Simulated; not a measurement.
# TiC (Fm-3m): energy less the reference against volume, fitted and tested on a withheld row

The database entry behind the starting cell differs from later determinations by our own check (0.1 to 0.3 % short, probably kX units), so it need not match the best structure at ambient conditions.

System: TiC (Fm-3m), 1 C and 1 Ti in the cell. From the study “Phonons of TiC (Fm-3m) against volume”.

Method: DFT PBEsol, scalar-relativistic, plane waves, PAW; PAW set soft_1. Settings shared by all rows: cutoff 420 eV, 16×16×16 k-mesh. The PAW files were made for PBE; the program adapts parts of them to the functional of the run, but their partial waves stay those of PBE, an approximation that was not tested in this session. Only the zone centre was solved, so an instability at another wavevector cannot show here.

Each row is one cell with its response, relaxed at fixed volume as far as symmetry leaves anything free; energies are extrapolated to zero smearing, and E0 is that at rest; shape and atoms are relaxed in each cell where symmetry leaves them free; all runs use 16×16×16 k points and Methfessel-Paxton smearing of 0.2 eV.

Results; the value marked ? is withheld:

| volume (Å³/atom) | energy less the reference (meV/atom) |
| --- | --- |
| 8.9002 | 98.24 |
| 9.098 | 60.63 |
| 9.2958 | 32.91 |
| 9.4936 | 14.13 |
| 9.6914 | 3.41 |
| 9.7902 | 0.84 |
| 9.8891 | 0.00 |
| 10.087 | 3.20 |
| 10.285 | ? |
| 10.482 | 26.96 |

Q: Choose a law, fit it, and give the withheld energy less the reference (volume = 10.285 Å³/atom).

**Law.** Energy against volume follows the Birch–Murnaghan form, which is a polynomial in the Eulerian strain: third order, a cubic in t = (V/9.7902)^(−2/3) − 1. In symbols, E = c0 + c1 t + c2 t² + c3 t³, with energy less the reference in meV/atom.

**Fit.** Least squares on 9 rows gives c0 = 0.83873, c1 = 251.255, c2 = 18823.7 and c3 = -320.069.

| volume (Å³/atom) | t | computed | fit | computed − fit |
| --- | --- | --- | --- | --- |
| 8.9002 | 0.065601 | 98.24 | 98.238 | 0.002 |
| 9.098 | 0.050099 | 60.63 | 60.633 | -0.003 |
| 9.2958 | 0.03515 | 32.91 | 32.913 | -0.003 |
| 9.4936 | 0.020721 | 14.13 | 14.124 | 0.006 |
| 9.6914 | 0.0067849 | 3.41 | 3.410 | 0.000 |
| 9.7902 | 0 | 0.84 | 0.839 | 0.001 |
| 9.8891 | -0.0066784 | 0.00 | 0.000 | 0.000 |
| 10.087 | -0.019713 | 3.20 | 3.203 | -0.003 |
| 10.482 | -0.044498 | 26.96 | 26.959 | 0.001 |

The slope vanishes at t = -0.006673, so the minimum lies at V = 9.7902 × (1 + t)^(−3/2) = 9.889 Å³/atom. There B = V d²E/dV² = (4/9)(1 + t)² (d²E/dt²) / V = 268 GPa.

**Prediction.** At volume = 10.285 Å³/atom, t = -0.032335, so the law predicts 12.407 meV/atom. The computed value is 12.38 meV/atom, 0.027 below the prediction. The row lies between fitted rows, so this is an interpolation. The miss is 9.7 times the rms residual of the fit, 0.003.

Wall times in the study that this comes from, which may hold more runs than are used here (PBEsol, TiC, 2 atoms, k-mesh 16×16×16, cutoff 420 eV), all on 4 threads of AMD EPYC 7B13 (Zen 3), shared host:

| run | runs | wall time |
| --- | --- | --- |
| cell relaxation | 2 | 2.3 to 2.9 s each |
| DFPT phonons | 10 | 5.5 to 6.4 s each |
| SCF | 9 | 0.66 to 0.75 s each |

[Hosts, paths, dates, database ids (printed as entryN), source tags and the programs' standing remarks are cut or masked in the printed files.]
